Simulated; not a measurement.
## InAs (F-43m): in-plane stress against strain, fitted and tested on a withheld row

The database entry behind the starting cell differs from later determinations by our own check (about 0.4 % short), so it need not match the best structure at ambient conditions.

System: InAs (F-43m), 1 As and 1 In in the cell. From the study “InAs (F-43m) under biaxial strain in the (111) plane”.

Method: DFT PBEsol, scalar-relativistic, plane waves, PAW; PAW set soft_1. Settings shared by all rows: cutoff 420 eV, 12×12×12 k-mesh, Gaussian occupations. The PAW files were made for PBE; the program adapts parts of them to the functional of the run, but their partial waves stay those of PBE, an approximation that was not tested in this session. Only the zone centre was solved, so an instability at another wavevector cannot show here. The k mesh is shifted off Γ, so the gap on the mesh misses a band edge that lies there. The shift also lowers the symmetry that the program can use, which splits degenerate modes slightly; labels are left out.

Stress is positive in compression; energies are extrapolated to zero smearing, and E0 is that at rest; the edges not held and the atoms are relaxed in each cell; all runs use 12×12×12 k points and Gaussian smearing of 0.015 eV.

The table, with one value held back:

```
strain (%)  in-plane stress (GPa)
        -4                      ?
        -3                  3.802
        -2                  2.469
        -1                  1.205
         0                  0.007
         1                 -1.109
         2                 -2.151
         3                 -3.116
         4                 -4.003
```

Q: Fit the rows given and predict the in-plane stress at strain = -4 %.

**Law.** Hooke's law makes the stress proportional to the strain at first, and higher-order elasticity bends the line, so a cubic is fitted; stress is positive in compression. In symbols, σ = c0 + c1 x + c2 x² + c3 x³, x in %, with in-plane stress in GPa.

**Fit.** Least squares on 8 rows gives c0 = 0.010156, c1 = -1.15625, c2 = 0.036972 and c3 = 3.2828e-4.

```
strain (%)  computed      fit  computed − fit
        -3     3.802   3.8028         -0.0008
        -2     2.469   2.4679          0.0011
        -1     1.205   1.2030          0.0020
         0     0.007   0.0102         -0.0032
         1    -1.109  -1.1088         -0.0002
         2    -2.151  -2.1518          0.0008
         3    -3.116  -3.1170          0.0010
         4    -4.003  -4.0023         -0.0007
```

The slope at zero strain gives a biaxial modulus of −100 c1 = 116 GPa in the (111) plane.

**Prediction.** At strain = -4 % the law predicts 5.2057 GPa. The computed value is 5.199 GPa, 0.0067 below the prediction (0.1 % of it). The row lies beyond the fitted rows, so this is an extrapolation. The miss is 4.5 times the rms residual of the fit, 0.0015.

Measured cost of this study's runs, whether or not they are used above (PBEsol, InAs, 2 atoms, k-mesh 12×12×12, cutoff 420 eV), all on 4 threads of Arm Neoverse N1, shared host:

| run | runs | wall time |
| --- | --- | --- |
| cell relaxation | 10 | 13 to 47 s each |
| DFPT phonons | 9 | 64 to 75 s each |

[Logs are printed without paths, hosts, clocks, repeated set-up lines and the standing remarks that a program may print on its own settings, such as how far it seeks lower states.]

[Hosts, paths, dates, database ids (printed as entryN), source tags and the programs' standing remarks are cut or masked in the printed files.]
